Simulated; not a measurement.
# Lattice dynamics of LiCl (Fm-3m)

How does LiCl (Fm-3m) vibrate, and is this structure a minimum?

Calculated with an electronic-structure code; DFT PBE, scalar-relativistic, plane waves, PAW.

The database entry behind the starting cell differs from later determinations by our own check (0.1 to 0.3 % short, probably kX units), so it need not match the best structure at ambient conditions.

### 1. Set-up

The structure is cubic, space group Fm-3m (No. 225). The conventional cell has a = 5.130 Å, b = 5.130 Å, c = 5.130 Å, α = 90.00°, β = 90.00°, γ = 90.00°. Li has 6 Cl at 2.56 Å nearest. Nearest to Cl lie 6 Li at 2.56 Å. Farther neighbours and most contacts between anions are not listed.

### 2. Relaxation

The cell and atoms are relaxed, since residual forces and stress would shift the frequencies.

input.yaml

```yaml
crystal:
  lattice:
    - [0.0, 2.56477, 2.56477]
    - [2.56477, 0.0, 2.56477]
    - [2.56477, 2.56477, 0.0]
  atoms:
    - { symbol: Li, position: [0.0, 0.0, 0.0] }
    - { symbol: Cl, position: [0.5, 0.5, 0.5] }
kpoints:
  mp_grid: { grid: [8, 8, 8] }
hamiltonian:
  xc: pbe
scf:
  occupations: { method: gaussian, width: 0.02 }
output:
  forces: true
  stress: true
  eigenvalues: true
relax:
  adjacent_minimum: "off"
  f_tol: 0.005
  max_steps: 80
  cell: { stress_tol: 0.05 }
```

On the command line:

```sh
$ dft run input.yaml --threads 4 --pin off --max-ram 7168MiB --backend cpu --events-out ev --progress --plain --runs-dir out
```

Numbers of over 12 decimals in the logs are rounded to 6 here.

Output:

```text
Engine: dft, aarch64-unknown-linux-gnu
Pseudopotentials: kind: paw
Pseudopotential: Li, paw, valence charge 3, recommended cutoff 420 eV (normal), Li.paw
Pseudopotential: Cl, paw, valence charge 7, recommended cutoff 420 eV (normal), Cl.paw
Functional definition: PBE
  parameter kappa = 0.804
  parameter beta = 0.066725
  exchange = pbe_x(kappa = kappa, mu = beta*pi^2/3)
  correlation = pbe_c(beta = beta)
Crystal: 2 atoms, lattice volume = 33.742 Å³
Basis set: ecut = 420 eV, 645 PW (Γ), exchange–correlation on 50×50×50 points (8 copies of the dense FFT grid, shifted against one another)
Bands: 9, of which v1, the nominal top of the filled ones, is band 5 counted from 1 (4 counted from 0)
Symmetry: 48 space group operations
Space group: Fm-3m (ITA 225), of the structure as read, at distance tolerance 3.2e-5 Å
k-points: 29 of 512
Non-local potential: Li, projectors of the file, l = 0: 3, l = 1: 2, l = 2: 1
Non-local potential: Cl, projectors of the file, l = 0: 2, l = 1: 2, l = 2: 2
PAW form: soft (Blöchl's): semilocal exchange-correlation on the pseudo side does not see the compensation charge
PAW one-centre angular grid: Li, 110 points (default); XC on 64 Gauss nodes
PAW one-centre angular grid: Cl, 110 points (default); XC on 64 Gauss nodes
Initial density: superposition of atomic densities (neutral atoms: chi_scale 0, normalization atom), corrected by the library's trained network
Initial wavefunctions: pseudopotential atomic-orbital guess
Functional: x = pbe(κ = 0.804, μ = 0.219515), c = pbe(β = 0.066725)
SCF iter   1: F=—  HF=-1287.833538 eV  |F-HF|=—  |Δ(HF+E_count)|=         —  Δρ=2.60e-4  dr2=2.32e-5  ethr=1.77e-3  ⟨swp⟩=7.3  Hψ=1867  notcnv=0
preconditioner: auto → none  [insulator: Δε(μ)=6.333 eV  Ē_g=14.122 eV  σ=0.020 eV  W_gap=1.00  n_scr=8 (ndim 8)  ℏωp=18.1 eV  f_vac=0.000  D(μ)=0.00/eV (n_scr^D=0)  ε∞_Penn≈2.6]
SCF iter   2: F=—  HF=-1287.833412 eV  |F-HF|=—  |Δ(HF+E_count)|=   1.25e-4  Δρ=2.65e-4  dr2=3.61e-5  ethr=2.32e-7  ⟨swp⟩=2.6  Hψ=699  notcnv=0
SCF iter   3: F=—  HF=-1287.833396 eV  |F-HF|=—  |Δ(HF+E_count)|=   1.69e-5  Δρ=1.26e-4  dr2=7.46e-6  ethr=2.32e-7  ⟨swp⟩=2.4  Hψ=367  notcnv=0
SCF iter   4: F=—  HF=-1287.833390 eV  |F-HF|=—  |Δ(HF+E_count)|=   5.51e-6  Δρ=6.30e-5  dr2=1.86e-6  ethr=7.46e-8  ⟨swp⟩=2.0  Hψ=377  notcnv=0
SCF iter   5: F=—  HF=-1287.833390 eV  |F-HF|=—  |Δ(HF+E_count)|=   5.83e-7  Δρ=2.41e-5  dr2=2.84e-7  ethr=1.86e-8  ⟨swp⟩=2.0  Hψ=351  notcnv=0
SCF iter   6: F=-1287.833389 eV  HF=-1287.833389 eV  |F-HF|=1.48e-8  |Δ(HF+E_count)|=   9.27e-8  Δρ=6.36e-6  dr2=2.08e-8  ethr=1.00e-9  ⟨swp⟩=4.0  Hψ=725  notcnv=0
SCF 1 converged in 6 iterations: F = -1287.833389 eV  dr2 = 2.08e-8
  greatest PAW one-centre occupation: 1.000 electrons in one spin orbital (limit 2), on the Li atom at site 0 (counted from 0), in its partial waves of l = 0
relax step   1: F+E_penalty+E_count = -1287.83338941 eV  Δ(F+E_penalty+E_count) = +0.000e0 eV  max|allowed force component| = 5.875e-30 eV/Å  Δτ_max = 0.0000 Å  P = +0.397 GPa  Ω = 33.742 Å³  (6 SCF iters, dr2 threshold 1.00e-7 eV, accepted)
Crystal: 2 atoms, lattice volume = 34.019 Å³
Initial density: handed on by an earlier stage of this run
Initial wavefunctions: those handed on with the density
iter 1 solved again at ethr=1.47e-7 eV; its pass at ethr=3.10e-3 eV (dr2=1.47e-5 eV) is discarded
SCF iter   1: F=—  HF=-1287.833892 eV  |F-HF|=—  |Δ(HF+E_count)|=         —  Δρ=1.76e-4  dr2=1.48e-5  ethr=1.47e-7  ⟨swp⟩=2.1  Hψ=2133  notcnv=0
preconditioner: auto → none  [insulator: Δε(μ)=6.286 eV  Ē_g=14.082 eV  σ=0.020 eV  W_gap=1.00  n_scr=8 (ndim 8)  ℏωp=18.0 eV  f_vac=0.000  D(μ)=0.00/eV (n_scr^D=0)  ε∞_Penn≈2.6]
SCF iter   2: F=—  HF=-1287.833839 eV  |F-HF|=—  |Δ(HF+E_count)|=   5.36e-5  Δρ=8.48e-5  dr2=2.81e-6  ethr=1.47e-7  ⟨swp⟩=2.0  Hψ=398  notcnv=0
SCF iter   3: F=-1287.833837 eV  HF=-1287.833838 eV  |F-HF|=7.94e-8  |Δ(HF+E_count)|=   1.07e-6  Δρ=2.03e-5  dr2=1.64e-7  ethr=2.00e-9  ⟨swp⟩=2.9  Hψ=955  notcnv=0
SCF 2 converged in 3 iterations: F = -1287.833837 eV  dr2 = 1.64e-7
relax step   2: F+E_penalty+E_count = -1287.83383750 eV  Δ(F+E_penalty+E_count) = -4.481e-4 eV  max|allowed force component| = 1.381e-30 eV/Å  Δτ_max = 0.0000 Å  P = +0.129 GPa  Ω = 34.019 Å³  energy of the carried Pulay correction = -4.614e-6 eV  (3 SCF iters, dr2 threshold 2.00e-7 eV, accepted)
Crystal: 2 atoms, lattice volume = 34.153 Å³
iter 1 solved again at ethr=4.85e-8 eV; its pass at ethr=3.10e-3 eV (dr2=4.85e-6 eV) is discarded
SCF iter   1: F=—  HF=-1287.833939 eV  |F-HF|=—  |Δ(HF+E_count)|=         —  Δρ=1.01e-4  dr2=4.89e-6  ethr=4.85e-8  ⟨swp⟩=2.2  Hψ=2080  notcnv=0
preconditioner: auto → none  [insulator: Δε(μ)=6.262 eV  Ē_g=14.061 eV  σ=0.020 eV  W_gap=1.00  n_scr=8 (ndim 8)  ℏωp=18.0 eV  f_vac=0.000  D(μ)=0.00/eV (n_scr^D=0)  ε∞_Penn≈2.6]
SCF iter   2: F=—  HF=-1287.833890 eV  |F-HF|=—  |Δ(HF+E_count)|=   4.90e-5  Δρ=4.81e-5  dr2=9.04e-7  ethr=4.85e-8  ⟨swp⟩=2.2  Hψ=403  notcnv=0
SCF iter   3: F=—  HF=-1287.833890 eV  |F-HF|=—  |Δ(HF+E_count)|=   2.43e-7  Δρ=1.24e-5  dr2=5.85e-8  ethr=9.04e-9  ⟨swp⟩=2.0  Hψ=405  notcnv=0
SCF iter   4: F=-1287.833890 eV  HF=-1287.833890 eV  |F-HF|=1.37e-9  |Δ(HF+E_count)|=   1.98e-9  Δρ=1.96e-6  dr2=9.42e-10  ethr=4.14e-10  ⟨swp⟩=4.6  Hψ=1016  notcnv=0
SCF 3 converged in 4 iterations: F = -1287.833890 eV  dr2 = 9.42e-10
relax step   3: F+E_penalty+E_count = -1287.83388984 eV  Δ(F+E_penalty+E_count) = -5.234e-5 eV  max|allowed force component| = 2.942e-30 eV/Å  Δτ_max = 0.0000 Å  P = +0.002 GPa  Ω = 34.153 Å³  energy of the carried Pulay correction = -6.835e-6 eV  (4 SCF iters, dr2 threshold 4.14e-8 eV, accepted)
Initial wavefunctions: pseudopotential atomic-orbital guess (no wavefunctions were taken with the density)
iter 1 solved again at ethr=1.95e-5 eV; its pass at ethr=3.10e-3 eV (dr2=1.95e-3 eV) is discarded
SCF iter   1: F=—  HF=-1287.833915 eV  |F-HF|=—  |Δ(HF+E_count)|=         —  Δρ=5.64e-5  dr2=2.49e-8  ethr=1.95e-5  ⟨swp⟩=2.1  Hψ=2347  notcnv=0
eigensolver tolerance schedule: the retry pair's looser diagonalisation over-reported the residual by 78147.50 of it (diagonalisation noise at an unbounded share of the residual, at the tolerance the schedule requests for it); recorded, not acted on — ethr = c·dr2/N_el stays at c = 1.0e-1
preconditioner: auto → none  [insulator: Δε(μ)=6.260 eV  Ē_g=14.059 eV  σ=0.020 eV  W_gap=1.00  n_scr=8 (ndim 8)  ℏωp=18.0 eV  f_vac=0.000  D(μ)=0.00/eV (n_scr^D=0)  ε∞_Penn≈2.6]
SCF iter   2: F=—  HF=-1287.833890 eV  |F-HF|=—  |Δ(HF+E_count)|=   2.51e-5  Δρ=2.82e-5  dr2=7.19e-9  ethr=2.49e-10  ⟨swp⟩=3.7  Hψ=558  notcnv=0
SCF iter   3: F=—  HF=-1287.833896 eV  |F-HF|=—  |Δ(HF+E_count)|=   5.80e-6  Δρ=5.23e-6  dr2=1.69e-9  ethr=7.19e-11  ⟨swp⟩=2.0  Hψ=406  notcnv=0
SCF iter   4: F=—  HF=-1287.833896 eV  |F-HF|=—  |Δ(HF+E_count)|=   1.81e-7  Δρ=6.29e-7  dr2=3.02e-11  ethr=1.69e-11  ⟨swp⟩=2.0  Hψ=349  notcnv=0
SCF iter   5: F=-1287.833896 eV  HF=-1287.833896 eV  |F-HF|=1.52e-11  |Δ(HF+E_count)|=   1.34e-9  Δρ=2.14e-7  dr2=4.22e-12  ethr=1.00e-12  ⟨swp⟩=5.0  Hψ=899  notcnv=0
SCF 4 converged in 5 iterations: F = -1287.833896 eV  dr2 = 4.22e-12
relax step   4: F+E_penalty+E_count = -1287.83389627 eV  Δ(F+E_penalty+E_count) = -6.428e-6 eV  max|allowed force component| = 1.381e-30 eV/Å  Δτ_max = 0.0000 Å  P = +0.003 GPa  Ω = 34.153 Å³  stress off target by 2.55e-3 GPa  SCF on the basis re-selected at this cell (its energy is not comparable with the rows above)  (5 SCF iters)
basis re-selected at this cell: Δ(F+E_penalty+E_count) = -6.428e-6 eV, ΔP = +0.000 GPa vs the last step (what re-selecting the basis moved, of the pressure what is left beyond the Pulay correction that the steps carried, after the strain that the cell walked since its last selection, with what the two solves' SCF thresholds leave and, on support functions, any second-order correction that the steps lacked; it is no m [...]
SCF converged after 5 iterations
Free energy (F): -1287.833896 eV
Harris-Foulkes:  -1287.833896 eV  (|F-HF|=1.52e-11)
Internal energy: -1287.833896 eV  (E = F + TS)
E sigma→0 (E₀):  -1287.833896 eV
Fermi energy:    4.730949 eV
--- Per-component energies (eV) ---
  E_band       = -104.124194
  E_kinetic    = 183.612767
  E_local      = -327.467594  (includes V_loc(G=0)·N_el)
  E_nonlocal   = -4.753206
  E_hartree    = 95.540416
  E_xc         = -118.617326
  E_vxc        = -136.855494  (∫ρ·V_xc dr)
  E_paw        = -680.420897  (= ΣΔE_a)
  E_vpaw       = -9.741610  (= ΣTr[D̂ρ^β])
  E_aug_tail   = 0.000097  (compensation charges beyond the density's cutoff)
  E_ewald      = -435.728154
  E_smearing   = -0.000000  (= −TS)
  E_closure    = 0.000000  (closes the sum)
  Σ components = -1287.833896   (vs F -1287.833896, Δ=0.00e0)
--- Forces (eV/Å), atoms counted from 1 ---
  atom   1  Li    -0.00000000     0.00000000    -0.00000000
  atom   2  Cl     0.00000000    -0.00000000     0.00000000
  max |Σ_I F_I| component: 2.50e-30 eV/Å
--- Stress (GPa, compression-positive) ---
        0.002549      -0.000000      -0.000000
       -0.000000       0.002549      -0.000000
       -0.000000      -0.000000       0.002549
  P = ⅓ Tr σ = 0.0025 GPa (0.025 kbar)
--- Band table (eV; the first three rows and the last of 29) ---
  k-point 0: bands = ["-41.9251", "-11.7541", "1.6012", "1.6012", "1.6012", "7.8606", "13.3838", "13.3838", "13.3838"]
  k-point 1: bands = ["-41.9247", "-11.6805", "1.0835", "1.5611", "1.5611", "8.3221", "12.6440", "13.3007", "13.3007"]
  k-point 2: bands = ["-41.9238", "-11.4933", "0.0472", "1.4693", "1.4693", "8.7685", "12.1968", "12.1968", "12.4757"]
  k-point 28: bands = ["-41.9217", "-10.9730", "-0.4744", "-0.4744", "0.5610", "11.0385", "11.6713", "11.9493", "11.9493"]
--- Relaxed structure (3 steps of the walk, 3 accepted, 1 SCFs on fresh bases) ---
  F+E_penalty+E_count = -1287.83389627 eV   max|allowed force component| = 1.381e-30 eV/Å   (the final SCF, on the basis selected at the relaxed cell)
  cell:  # Å, volume = 34.1531 Å³
    - [0, 2.575136, 2.575136]
    - [2.575136, 0, 2.575136]
    - [2.575136, 2.575136, 0]
  atoms:
    - { symbol: Li, position: [0, 0, 0] }
    - { symbol: Cl, position: [0.5, 0.5, 0.5] }
```

Elapsed: 1 s, on 4 threads of Arm Neoverse V1, shared host; peak memory 0.28 GiB.

Relaxation path:

| step | energy less that of the first step (eV) | largest force component (eV/Å) | pressure (GPa) | volume (Å³) |
| --- | --- | --- | --- | --- |
| 1 | 0.0000 | 0.0000 | 0.40 | 33.74 |
| 2 | -0.0004 | 0.0000 | 0.13 | 34.02 |
| 3 | -0.0005 | 0.0000 | 0.00 | 34.15 |
| 4* | -0.0005 | 0.0000 | 0.00 | 34.15 |

Relaxation steps marked * repeat the geometry before them on a plane-wave basis chosen anew for their cell, so energy and pressure can jump there.

Forces are held to the 48 operations that the run works with; a distortion that breaks them can't arise in this run.

| conventional cell, symmetrised | before | after | change |
| --- | --- | --- | --- |
| a (Å) | 5.130 | 5.150 | +0.4 % |
| b (Å) | 5.130 | 5.150 | +0.4 % |
| c (Å) | 5.130 | 5.150 | +0.4 % |
| volume (Å³/atom) | 16.87 | 17.08 | +1.2 % |

Final coordinates:

```
Li Cl
1.0
     0.00000    2.57514    2.57514
     2.57514    0.00000    2.57514
     2.57514    2.57514    0.00000
Li Cl
1 1
Direct
  0.00000 0.00000 0.00000
  0.50000 0.50000 0.50000
```

Numbers from this step:

```
pressure           : 0.002549 GPa
gap on the k-mesh  : 6.259 eV
volume per atom    : 17.08 Å³
direct gap on mesh : 6.259 eV
```

In this step the volume went from 16.87 to 17.08 Å³/atom.

### 3. Relaxing to small forces for the phonons

Phonons need a cell at rest on their own settings, so the relaxation is repeated with tight tolerances on forces and stress, using the mesh and the filling of the phonon run that follows.

input.yaml, the sections that differ from step 2:

```yaml
crystal:
  lattice:
    - [0.0, 2.5751358477, 2.5751358477]
    - [2.5751358477, 0.0, 2.5751358477]
    - [2.5751358477, 2.5751358477, 0.0]
  atoms:
    - { symbol: Li, position: [0.0, 0.0, 0.0] }
    - { symbol: Cl, position: [0.5, 0.5, 0.5] }
scf:
  occupations: { method: fixed }
relax:
  adjacent_minimum: "off"
  f_tol: 0.001
  max_steps: 60
  cell: { stress_tol: 0.01 }
# kpoints, hamiltonian, output: as in step 2
```

Output:

```text
[...]
Crystal: 2 atoms, lattice volume = 34.153 Å³
Basis set: ecut = 420 eV, 645 PW (Γ), exchange–correlation on 50×50×50 points (8 copies of the dense FFT grid, shifted against one another)
Bands: 9, of which v1, the nominal top of the filled ones, is band 5 counted from 1 (4 counted from 0)
Symmetry: 48 space group operations
[...]
k-points: 29 of 512
[...]
P = ⅓ Tr σ = 0.0025 GPa (0.025 kbar)
--- Band table (eV; the first three rows and the last of 29) ---
[...]
--- Relaxed structure (1 steps of the walk, 1 accepted, 1 SCFs on fresh bases) ---
[...]
cell:  # Å, volume = 34.1531 Å³
    - [0.0, 2.5751358477, 2.5751358477]
    - [2.5751358477, 0.0, 2.5751358477]
    - [2.5751358477, 2.5751358477, 0.0]
  atoms:
    - { symbol: Li, position: [0.0, 0.0, 0.0] }
    - { symbol: Cl, position: [0.500000, 0.500000, 0.500000] }
[key lines of the parts left out:]
SCF converged after 9 iterations
Free energy (F): -1287.833896 eV
Fermi energy:    1.601200 eV
```

It took 0.64 s on 4 threads; peak memory 0.28 GiB; 1.9 s of CPU time.

Little changed from the start: no atom moved by 0.005 Å and no cell edge by 0.1 %.

Numbers from this step:

| Item | Value |
| --- | --- |
| pressure | 0.002546 GPa |

The forces vanish by symmetry and the pressure is 0.003 GPa, within the tolerances set. The cell now holds 17.08 Å³/atom.

(Continued in part 2 of 2.)

[Logs are printed without paths, hosts, clocks, repeated set-up lines and the standing remarks that a program may print on its own settings, such as how far it seeks lower states.]

[Hosts, paths, dates, database ids (printed as entryN), source tags and the programs' standing remarks are cut or masked in the printed files.]
